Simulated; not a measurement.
# GaAs (F-43m): pressure against volume, fitted and tested on a withheld row

System: GaAs (F-43m), 1 Ga and 1 As in the cell. From the study “GaAs (F-43m): zone-centre modes under pressure”.

Method: DFT r2SCAN, scalar-relativistic, plane waves, PAW; PAW set soft_1. Settings shared by all rows: cutoff 500 eV. The PAW files were made for PBE; the program adapts parts of them to the functional of the run, but their partial waves stay those of PBE, an approximation that was not tested in this session. Only the zone centre was solved, so an instability at another wavevector cannot show here.

Each row is one cell with its response, relaxed at fixed volume as far as symmetry leaves anything free; energies are extrapolated to zero smearing, and E0 is that at rest; shape and atoms are relaxed in each cell where symmetry leaves them free.

The table, with one value held back:

```csv
volume (Å³/atom),pressure (GPa)
20.461,9.69
20.916,?
21.371,5.16
21.825,3.25
22.28,1.53
22.507,0.75
22.735,0.00
23.189,-1.37
23.644,-2.59
24.099,-3.68
```

**Question.** Choose a law, fit it, and give the withheld pressure (volume = 20.916 Å³/atom).

**Law.** The bulk modulus is B = −dP/d ln V, and it changes with volume, so the pressure is fitted as a parabola in u = ln(V/22.507). In symbols, P = c0 + c1 u + c2 u², with pressure in GPa.

**Fit.** Least squares on 9 rows gives c0 = 0.73881, c1 = -76.6077 and c2 = 179.756.

```csv
volume (Å³/atom),u,computed,fit,computed − fit
20.461,-0.095306,9.69,9.673,0.017
21.371,-0.051792,5.16,5.189,-0.029
21.825,-0.03077,3.25,3.266,-0.016
22.28,-0.010137,1.53,1.534,-0.004
22.507,0,0.75,0.739,0.011
22.735,0.010079,0.00,-0.015,0.015
23.189,0.029852,-1.37,-1.388,0.018
23.644,0.049283,-2.59,-2.600,0.010
24.099,0.068344,-3.68,-3.657,-0.023
```

At V = 22.507, where u = 0, the slope gives B = −dP/d ln V = 76.6 GPa. The fit crosses zero pressure at u = 0.00987, V = 22.73 Å³/atom.

**Prediction.** At volume = 20.916 Å³/atom, u = -0.073312, so the law predicts 7.321 GPa. The computed value is 7.30 GPa, 0.021 below the prediction (0.3 % of it). The row lies between fitted rows, so this is an interpolation. The miss is about equal to the rms residual of the fit, 0.017.

Wall times in the study that this comes from, which may hold more runs than are used here (r2SCAN, GaAs, 2 atoms, cutoff 500 eV), all on 4 threads of AMD EPYC 9B45 (Zen 5), shared host:

| run | k-mesh | runs | wall time |
| --- | --- | --- | --- |
| cell relaxation | 8×8×8 | 1 | 2.2 s |
| cell relaxation | 16×16×16 | 1 | 5.5 s |
| DFPT phonons | 16×16×16 | 10 | 1.7 to 2 min each |
| SCF | 16×16×16 | 9 | 1.8 to 2.4 s each |

[Logs are printed without paths, hosts, clocks, repeated set-up lines and the standing remarks that a program may print on its own settings, such as how far it seeks lower states.]

[Hosts, paths, dates, database ids (printed as entryN), source tags and the programs' standing remarks are cut or masked in the printed files.]
